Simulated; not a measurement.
### Doping CoSi2 (Fm-3m) with electrons and holes

The structure is cubic, space group Fm-3m (No. 225). The conventional cell has a = 5.360 Å, b = 5.360 Å, c = 5.360 Å, α = 90.00°, β = 90.00°, γ = 90.00°. Nearest to Co lie 8 Si at 2.32 Å. Nearest to Si lie 4 Co at 2.32 Å. Farther neighbours are not listed.

```xyz
3
Lattice="0.0000 2.6801 2.6801 2.6801 0.0000 2.6801 2.6801 2.6801 0.0000" Properties=species:S:1:pos:R:3 pbc="T T T"
Co    0.0000    0.0000    0.0000
Si    1.3401    1.3401    1.3401
Si    4.0202    4.0202    4.0202
```

```
method                                          : DFT PBE, scalar-relativistic, plane waves, PAW; PAW set soft_1
program                                         : unnamed code
settings of one run                             : cutoff 420 eV, 8×8×8 k-mesh, Methfessel-Paxton occupations, smearing width 0.2 eV, 12×12×12 scattering mesh, 2×2×2 q-mesh, PAW set soft 1
cost                                            : 9 runs, 7 min in all on 4 threads of Arm Neoverse V2, shared host (the runs of this entry)
notes                                           : This run has no spin polarisation, although Co can carry a moment. The program’s warnings: eigensolver not converged. The cell is held at the neutral lattice, and the background stands in for dopants, which would also scatter. By the run’s own test, which takes the component that moves most, the resistivity at 300 K moves by 9 % between its two finest scattering meshes, so it is not converged. In the run quoted no mode is imaginary at the wavevectors of the 2×2×2 mesh; wavevectors off that mesh are interpolated. Only scattering by harmonic phonons counts; impurities, grain boundaries and thermal expansion are left out.
run                                             : PBE, q 2×2×2, k 8×8×8, scattering 12×12×12
coupling constant λ                             : 0.400
log mean phonon energy ħω_log                   : 25.8 meV
states at the Fermi level                       : 0.524 states/eV/spin/cell
resistivity at 300 K                            : 10.8 μΩ cm
Drude plasma energy                             : 6.19 eV
resistivity times mean free path                : 9.63 × 10⁻¹⁶ Ω m²
Hall coefficient at 300 K                       : 21 × 10⁻¹¹ m³/C
change between its two finest scattering meshes : λ 1 %, resistivity at 300 K 9 %
time of that run                                : 72 s
-0.6 electrons a cell: N(E_F), λ, ρ(300 K)      : 0.951 states/eV a spin, 1.08, 24.0 μΩ cm
-0.3 electrons a cell: N(E_F), λ, ρ(300 K)      : 0.706 states/eV a spin, 0.606, 14.7 μΩ cm
-0.15 electrons a cell: N(E_F), λ, ρ(300 K)     : 0.613 states/eV a spin, 0.489, 12.4 μΩ cm
+0 electrons a cell: N(E_F), λ, ρ(300 K)        : 0.524 states/eV a spin, 0.400, 10.8 μΩ cm
+0.15 electrons a cell: N(E_F), λ, ρ(300 K)     : 0.442 states/eV a spin, 0.331, 9.62 μΩ cm
+0.3 electrons a cell: N(E_F), λ, ρ(300 K)      : 0.375 states/eV a spin, 0.289, 9.07 μΩ cm
+0.6 electrons a cell: N(E_F), λ, ρ(300 K)      : 0.280 states/eV a spin, 0.265, 10.8 μΩ cm
```

Over the 7 runs that ended, ρ(300 K) of CoSi2 (Fm-3m) spans 9.07 to 24.0 μΩ cm and λ 0.265 to 1.08; the run with 0.6 holes added a cell on a uniform background lies farthest from the median resistivity of 10.8 (+121 %). λ rises and falls with the density of states across the fillings, though the phonons change too.

[Logs are printed without paths, hosts, clocks, repeated set-up lines and the standing remarks that a program may print on its own settings, such as how far it seeks lower states.]

[Hosts, paths, dates, database ids (printed as entryN), source tags and the programs' standing remarks are cut or masked in the printed files.]
